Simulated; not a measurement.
## La2O3: convergence and level of theory in optics

Aim: to see which settings the spectrum of La2O3 depends on, and what each costs.

Main program and level: unnamed code; DFT, PBE, plane-wave PAW, default files, scalar-relativistic, independent-particle optical response without local fields.

In doubt: masses and optical values from hybrid runs of this build are listed as unsure, which bears on optical spectra.

### Step 1. Set-up

The structure is trigonal, space group P-3m1 (No. 164). Conventional cell: a = 3.931 Å, b = 3.931 Å, c = 6.112 Å, α = 90.00°, β = 90.00°, γ = 120.00°. La has 7 O at 2.36 to 2.72 Å nearest. Nearest to O lie 6 La at 2.72 Å. O has 4 La at 2.36 to 2.44 Å nearest. Farther neighbours and most contacts between anions are not listed.

### Step 2. Spectrum

With the density converged, the vertical transitions are summed over the zone.

Input file input.yaml:

```yaml
crystal:
  lattice:
    - [3.930777878, 0.0, 0.0]
    - [-1.965388939, 3.404153499, 0.0]
    - [0.0, 0.0, 6.11195352]
  atoms:
    - { symbol: La, position: [0.3333333333, 0.6666666667, 0.24623568] }
    - { symbol: La, position: [0.6666666667, 0.3333333333, 0.75376432] }
    - { symbol: O, position: [0.0, 0.0, 0.0] }
    - { symbol: O, position: [0.3333333333, 0.6666666667, 0.64589065] }
    - { symbol: O, position: [0.6666666667, 0.3333333333, 0.35410935] }
kpoints:
  mp_grid: { grid: [7, 7, 4] }
scf:
  occupations: { method: fixed }
hamiltonian:
  xc: pbe
  pseudopotentials: { kind: paw }
output:
  optics:
    e_range: [0, 20]
    de: 0.05
    sigma: 0.1
    nscf_kmesh: { grid: [6, 6, 4] }
    bands: { spectra_wanted_up_to: 20 }
```

On the command line:

```bash
$ dft run input.yaml --threads 4 --pin off --max-ram 8192MiB --backend cpu --events-out ev --progress --plain --runs-dir out
```

Numbers of over 12 decimals in the logs are rounded to 6 here.

Log:

```text
[...]
Crystal: 5 atoms, lattice volume = 81.784 Å³
Basis set: ecut = 420 eV, 1641 PW (Γ)
Bands: 25, of which v1, the nominal top of the filled ones, is band 20 counted from 1 (19 counted from 0)
[...]
Space group: P-3m1 (ITA 164), of the structure as read, at distance tolerance 4.3e-5 Å
k-points: 28 of 196
[...]
preconditioner: auto → Resta (q_TF=auto, 2.422 Å⁻¹)  ε∞=4.9  [insulator: Δε(μ)=3.930 eV  Ē_g=12.507 eV  n_scr=22 (ndim 8)  ℏωp=24.6 eV  f_vac=0.023  ε∞_Penn≈4.9]
[...]
SCF 1 converged in 10 iterations: F = -14212.060279 eV  dr2 = 7.11e-12
[...]
SCF converged after 10 iterations
Free energy (F): -14212.060279 eV
[...]
Fermi energy:    9.692960 eV
[...]
(head of the table of spectra)
# eps_inf(xx yy zz) = 5.001461 5.001461 4.909292
# eps_inf_bands = all
# eps_inf_summed_bands(xx yy zz) = 4.916106 4.916106 4.817074
# eps_inf_completed(xx yy zz) = 5.001461 5.001461 4.909292
# k_sum = mesh_cells
# eps2_relative_error = 0.0019
# eps_inf_relative_error = 0.0038
# f_sum_n_eff(xx yy zz) = 29.120695 29.120695 28.759615 of n_electrons = 40.000000
# f_sum_n_eff_momentum_only(xx yy zz) = 27.281992 27.281992 26.869376
# n_bands = 61
# n_bands_set_by = photon_energy
# valid_up_to_ev = 23.369479
# evaluated_top_ev = 56.100000
# all_electron_strengths = true
# band_completion = completed
# lanczos_steps = 10
# wanted_up_to_ev = 20.000000
# change_inside_cells = 0.0028 (estimated)
```

The job ended after 34 s (4 threads of Arm Neoverse V1, shared host; peak memory 0.99 GiB).

This step gave:

| Quantity | Value |
| --- | --- |
| electronic dielectric constant ε∞, mean over x, y and z (by symmetry where fewer were run) | 4.971 |
| absorption onset, first axis (α over 10⁴ cm⁻¹, or the direct gap if that lies higher) | 4.090 eV |
| main peak of Im epsilon, first axis | 9.878 eV |
| centre of weight of the strongest loss peak in the window | 13.00 eV |
| least direct gap on the mesh | 3.967 eV |
| bands summed | 61 |
| spectra valid up to | 23.37 eV |
| program's estimate of the k-sum error in Im epsilon | 0.19 % |
| electrons in the f-sum | 29.12 |

The Im ε has structure finer than the step of the table below, so its rows give means over 0.5 eV, whole bins alone (the curve runs from 0 to 20 eV). Peaks (eV: height): E ∥ x or y 5.00: 4.90, 6.45: 6.64, 7.20: 7.74, 9.90: 8.56, 17.65: 3.11; E ∥ z 5.90: 7.32, 6.55: 6.51, 7.50: 7.60, 9.20: 7.65, 9.90: 6.63, 18.30: 4.06.

Table of Im ε by photon energy; means over each step:

| photon energy (eV) | E ∥ x or y | E ∥ z |
| --- | --- | --- |
| 3.5 | 0 | 0 |
| 4.0 | 0.185 | 0.220 |
| 4.5 | 2.11 | 2.12 |
| 5.0 | 4.08 | 3.39 |
| 5.5 | 4.91 | 6.56 |
| 6.0 | 6.06 | 6.46 |
| 6.5 | 6.01 | 5.82 |
| 7.0 | 5.88 | 5.22 |
| 7.5 | 6.45 | 6.75 |
| 8.0 | 5.07 | 4.56 |
| 8.5 | 4.86 | 4.58 |
| 9.0 | 5.40 | 6.06 |
| 9.5 | 6.93 | 6.21 |
| 10.0 | 7.44 | 5.46 |
| 10.5 | 3.79 | 2.43 |
| 11.0 | 2.22 | 1.33 |
| 11.5 | 1.85 | 1.00 |
| 12.0 | 1.19 | 0.689 |
| 12.5 | 0.858 | 0.515 |
| 13.0 | 0.536 | 0.317 |
| 13.5 | 0.510 | 0.278 |
| 14.0 | 0.674 | 0.563 |
| 14.5 | 0.809 | 0.643 |
| 15.0 | 0.869 | 0.789 |
| 15.5 | 1.17 | 1.32 |
| 16.0 | 1.20 | 1.74 |
| 16.5 | 0.967 | 1.71 |
| 17.0 | 1.14 | 1.49 |
| 17.5 | 2.40 | 2.48 |
| 18.0 | 2.39 | 3.22 |
| 18.5 | 1.84 | 3.47 |
| 19.0 | 2.08 | 2.32 |
| 19.5 | 2.26 | 2.69 |

### Step 3. Base functional on a coarse mesh, 5×5×3

To tell the functional's effect from that of the sum over k, the base functional is repeated as a sum at the points of a coarse mesh.

input.yaml, the sections that differ from step 2:

```yaml
kpoints:
  mp_grid: { grid: [4, 4, 3] }
scf:
  occupations: { method: fixed }
  n_extra_bands: 18
output:
  optics:
    e_range: [0, 12]
    de: 0.05
    sigma: 0.2
    nscf_kmesh: { grid: [5, 5, 3] }
    kdotp_interpolation: "off"
    bands: scf
# crystal, hamiltonian: as in step 2
```

Log:

```text
[...]
Crystal: 5 atoms, lattice volume = 81.784 Å³
Basis set: ecut = 420 eV, 1641 PW (Γ)
Bands: 38, of which v1, the nominal top of the filled ones, is band 20 counted from 1 (19 counted from 0)
[...]
k-points: 9 of 48
[...]
SCF 1 converged in 10 iterations: F = -14212.059456 eV  dr2 = 8.73e-12
[...]
SCF converged after 10 iterations
Free energy (F): -14212.059456 eV
[...]
Fermi energy:    9.629096 eV
[...]
(head of the table of spectra)
# eps_inf(xx yy zz) = 3.340912 3.340912 3.407235
# eps_inf_bands = summed_by_request
# eps_inf_summed_bands(xx yy zz) = 3.340912 3.340912 3.407235
# k_sum = mesh_points (output.optics.kdotp_interpolation: off)
# eps_inf_relative_error = 0.0259
# f_sum_n_eff(xx yy zz) = 9.478444 9.478444 10.473369 of n_electrons = 40.000000
# f_sum_n_eff_momentum_only(xx yy zz) = 10.242112 10.242112 11.285714
# n_bands = 38
# valid_up_to_ev = 6.345193
# loss_band_truncation_warned_of = loss_summed_bands_xx loss_summed_bands_yy loss_summed_bands_zz
# evaluated_top_ev = 37.950000
# all_electron_strengths = true
```

Run time: 2 s. Hardware: 4 threads; peak memory 0.3 GiB; 5.7 s of CPU time.

Read-outs, printed or worked out from the files:

* electronic dielectric constant ε∞, mean over x, y and z (by symmetry where fewer were run): 3.363
* least direct gap on the mesh: 4.162 eV
* bands summed: 38
* spectra valid up to: 6.345 eV
* electrons in the f-sum: 9.478

The sum runs over mesh points 0.37 Å⁻¹ apart with no interpolation, so peaks are partly noise of the mesh and static values carry its error.

The runs together, line E ∥ x or y. The Im ε, E ∥ x or y by photon energy; read off at these points:

| photon energy (eV) | base run | base functional on a coarse mesh, 5×5×3 |
| --- | --- | --- |
| 3.50 | 0 | 0 |
| 4.00 | 0.0118 | 0.131 |
| 4.50 | 2.19 | 2.20 |
| 5.00 | 4.90 | 4.19 |
| 5.50 | 5.26 | 5.32 |
| 6.00 | 6.45 | 6.16 |
| 6.15 | 6.20 | 6.63 |
| 6.50 | 6.35 | - |
| 7.00 | 5.22 | - |
| 7.20 | 7.74 | - |
| 7.50 | 6.43 | - |
| 8.00 | 5.01 | - |
| 8.50 | 4.62 | - |
| 8.85 | 5.75 | - |
| 9.00 | 5.35 | - |
| 9.50 | 7.23 | - |
| 9.90 | 8.56 | - |
| 10.00 | 8.01 | - |
| 10.50 | 3.84 | - |
| 11.00 | 2.20 | - |
| 11.50 | 2.09 | - |
| 12.00 | 1.21 | - |
| 12.50 | 0.896 | - |
| 13.00 | 0.524 | - |
| 13.50 | 0.496 | - |
| 14.00 | 0.650 | - |
| 14.50 | 0.781 | - |
| 15.00 | 0.879 | - |
| 15.50 | 1.34 | - |
| 16.00 | 1.22 | - |
| 16.50 | 0.971 | - |
| 17.00 | 1.14 | - |
| 17.50 | 2.54 | - |
| 18.00 | 2.39 | - |
| 18.50 | 1.72 | - |
| 19.00 | 2.05 | - |
| 19.50 | 2.27 | - |
| 20.00 | 1.91 | - |

ε∞ goes from 4.97 to 3.36 and the least direct gap goes from 3.97 to 4.16 eV, in 5.9 % of the base run's time. The lines are 0.2 eV wide here and 0.1 eV there, which moves peaks by itself. This run lacks the estimate for the higher bands; the summed bands alone gave 4.88 in the other.

### Step 4. Hybrid HSE06

A hybrid functional mixes in exact exchange, which opens the gap towards quasiparticle values at a higher cost.

This step: DFT, HSE06, plane-wave PAW, default files, scalar-relativistic, independent-particle optical response without local fields.

Changes to input.yaml since step 3:

```diff
@@ -17,3 +17,3 @@
 hamiltonian:
-  xc: pbe
+  xc: hse06
   pseudopotentials: { kind: paw }
@@ -25,3 +25,2 @@
     nscf_kmesh: { grid: [5, 5, 3] }
-    kdotp_interpolation: "off"
     bands: scf
```

Log:

```text
[...]
Crystal: 5 atoms, lattice volume = 81.784 Å³
Basis set: ecut = 420 eV, 1641 PW (Γ)
Bands: 38, of which v1, the nominal top of the filled ones, is band 20 counted from 1 (19 counted from 0)
[...]
k-points: 9 of 48
[...]
SCF 4 converged in 4 iterations: F = -14220.591746 eV  dr2 = 4.90e-13
[...]
Free energy (F): -14220.591746 eV
[...]
Fermi energy:    8.682597 eV
[...]
(head of the table of spectra)
# eps_inf(xx yy zz) = 2.756141 2.756141 2.829379
# eps_inf_bands = summed_by_request
# eps_inf_summed_bands(xx yy zz) = 2.756141 2.756141 2.829379
# k_sum = mesh_points (a hybrid's exchange is known at the k-points alone)
# f_sum_n_eff(xx yy zz) = 11.853297 11.853297 13.104205 of n_electrons = 40.000000
# f_sum_n_eff_momentum_only(xx yy zz) = 9.954257 9.954257 11.036784
# n_bands = 38
# valid_up_to_ev = 6.945661
[...]
# evaluated_top_ev = 42.050000
# all_electron_strengths = true
```

Wall time 7.2 min (4 threads); peak memory 1.1 GiB; 28 min of CPU time.

Read-outs, printed or worked out from the files:

```
electronic dielectric constant ε∞, mean over x, y and z (by symmetry where fewer were run) : 2.781
least direct gap on the mesh                                                               : 5.674 eV
spectra valid up to                                                                        : 6.946 eV
electrons in the f-sum                                                                     : 11.85
```

The sum runs over mesh points 0.37 Å⁻¹ apart with no interpolation, so peaks are partly noise of the mesh and static values carry its error.

The runs together, line E ∥ x or y. Im ε, E ∥ x or y against photon energy; read off at these points:

| photon energy (eV) | yardstick | hybrid HSE06 |
| --- | --- | --- |
| 3.500 | 0 | 0 |
| 3.750 | 0.00112 | 0 |
| 4.000 | 0.131 | 0 |
| 4.250 | 1.09 | 0 |
| 4.500 | 2.20 | 0 |
| 4.750 | 3.54 | 0 |
| 4.950 | 4.25 | 0 |
| 5.000 | 4.19 | 0 |
| 5.250 | 3.73 | 1.1e-4 |
| 5.500 | 5.32 | 0.0324 |
| 5.750 | 5.46 | 0.560 |
| 6.000 | 6.16 | 1.11 |
| 6.150 | 6.63 | 1.37 |
| 6.250 | 6.33 | 1.87 |

Against “base functional on a coarse mesh, 5×5×3”: ε∞ goes from 3.36 to 2.78 and the least direct gap goes from 4.16 to 5.67 eV, at 217 times that run's time.

### Step 5. Functional LDA

The cell stays as it is, so only the potential changes with the functional.

This step: DFT, LDA, plane-wave PAW, default files, scalar-relativistic, independent-particle optical response without local fields.

Changes to input.yaml since step 4:

```diff
@@ -12,8 +12,7 @@
 kpoints:
-  mp_grid: { grid: [4, 4, 3] }
+  mp_grid: { grid: [7, 7, 4] }
 scf:
   occupations: { method: fixed }
-  n_extra_bands: 18
 hamiltonian:
-  xc: hse06
+  xc: lda
   pseudopotentials: { kind: paw }
@@ -21,6 +20,6 @@
   optics:
-    e_range: [0, 12]
+    e_range: [0, 20]
     de: 0.05
-    sigma: 0.2
-    nscf_kmesh: { grid: [5, 5, 3] }
-    bands: scf
+    sigma: 0.1
+    nscf_kmesh: { grid: [6, 6, 4] }
+    bands: { spectra_wanted_up_to: 20 }
```

Log:

```text
[...]
Crystal: 5 atoms, lattice volume = 81.784 Å³
Basis set: ecut = 420 eV, 1641 PW (Γ)
Bands: 25, of which v1, the nominal top of the filled ones, is band 20 counted from 1 (19 counted from 0)
[...]
k-points: 28 of 196
[...]
SCF 1 converged in 10 iterations: F = -13827.886089 eV  dr2 = 8.62e-12
[...]
SCF converged after 10 iterations
Free energy (F): -13827.886089 eV
[...]
Fermi energy:    9.298269 eV
[...]
(head of the table of spectra)
# eps_inf(xx yy zz) = 5.116408 5.116408 5.032939
# eps_inf_bands = all
# eps_inf_summed_bands(xx yy zz) = 5.031320 5.031320 4.941124
# eps_inf_completed(xx yy zz) = 5.116408 5.116408 5.032939
# k_sum = mesh_cells
# eps2_relative_error = 0.0020
# eps_inf_relative_error = 0.0038
# f_sum_n_eff(xx yy zz) = 29.161415 29.161415 28.806199 of n_electrons = 40.000000
# f_sum_n_eff_momentum_only(xx yy zz) = 27.407737 27.407737 27.008830
# n_bands = 61
# n_bands_set_by = photon_energy
# valid_up_to_ev = 23.149772
# evaluated_top_ev = 55.850000
# all_electron_strengths = true
# band_completion = completed
# lanczos_steps = 10
# wanted_up_to_ev = 20.000000
# change_inside_cells = 0.0026 (estimated)
```

It took 33 s on 4 threads; peak memory 1.1 GiB.

Read-outs, printed or worked out from the files:

```
electronic dielectric constant ε∞, mean over x, y and z (by symmetry where fewer were run) : 5.089
absorption onset, first axis (α over 10⁴ cm⁻¹, or the direct gap if that lies higher)      : 3.998 eV
main peak of Im epsilon, first axis                                                        : 9.881 eV
centre of weight of the strongest loss peak in the window                                  : 12.95 eV
least direct gap on the mesh                                                               : 3.824 eV
bands summed                                                                               : 61
spectra valid up to                                                                        : 23.15 eV
program's estimate of the k-sum error in Im epsilon                                        : 0.2 %
electrons in the f-sum                                                                     : 29.16
```

The Im ε, E ∥ x or y has structure finer than the step of the table below, so its rows give means over 0.5 eV, whole bins alone (the curve runs from 0 to 20 eV). Peaks (eV: height): base run 5.00: 4.90, 6.45: 6.64, 7.20: 7.74, 9.90: 8.56, 17.65: 3.11; functional LDA 4.90: 5.18, 6.35: 6.76, 7.20: 7.76, 9.90: 8.46, 17.50: 2.98.

The runs together, line E ∥ x or y. Table of Im ε, E ∥ x or y by photon energy; means over each step:

| photon energy (eV) | base run | functional LDA |
| --- | --- | --- |
| 3.5 | 0 | 0 |
| 4.0 | 0.185 | 0.482 |
| 4.5 | 2.11 | 2.47 |
| 5.0 | 4.08 | 4.39 |
| 5.5 | 4.91 | 5.36 |
| 6.0 | 6.06 | 6.29 |
| 6.5 | 6.01 | 6.03 |
| 7.0 | 5.88 | 6.12 |
| 7.5 | 6.45 | 6.27 |
| 8.0 | 5.07 | 5.10 |
| 8.5 | 4.86 | 4.73 |
| 9.0 | 5.40 | 5.23 |
| 9.5 | 6.93 | 6.88 |
| 10.0 | 7.44 | 7.44 |
| 10.5 | 3.79 | 3.91 |
| 11.0 | 2.22 | 2.26 |
| 11.5 | 1.85 | 1.87 |
| 12.0 | 1.19 | 1.27 |
| 12.5 | 0.858 | 0.897 |
| 13.0 | 0.536 | 0.597 |
| 13.5 | 0.510 | 0.629 |
| 14.0 | 0.674 | 0.771 |
| 14.5 | 0.809 | 0.906 |
| 15.0 | 0.869 | 1.08 |
| 15.5 | 1.17 | 1.27 |
| 16.0 | 1.20 | 1.05 |
| 16.5 | 0.967 | 0.985 |
| 17.0 | 1.14 | 1.43 |
| 17.5 | 2.40 | 2.70 |
| 18.0 | 2.39 | 2.03 |
| 18.5 | 1.84 | 1.85 |
| 19.0 | 2.08 | 2.09 |
| 19.5 | 2.26 | 2.15 |

ε∞ goes from 4.97 to 5.09, the least direct gap goes from 3.97 to 3.82 eV, the onset goes from 4.09 to 4.00 eV and the main peak stays at 9.88 eV, at about the same cost.

(Part 1 of 2 ends here.)

[Logs are printed without paths, hosts, clocks, repeated set-up lines and the standing remarks that a program may print on its own settings, such as how far it seeks lower states.]

[Hosts, paths, dates, database ids (printed as entryN), source tags and the programs' standing remarks are cut or masked in the printed files.]
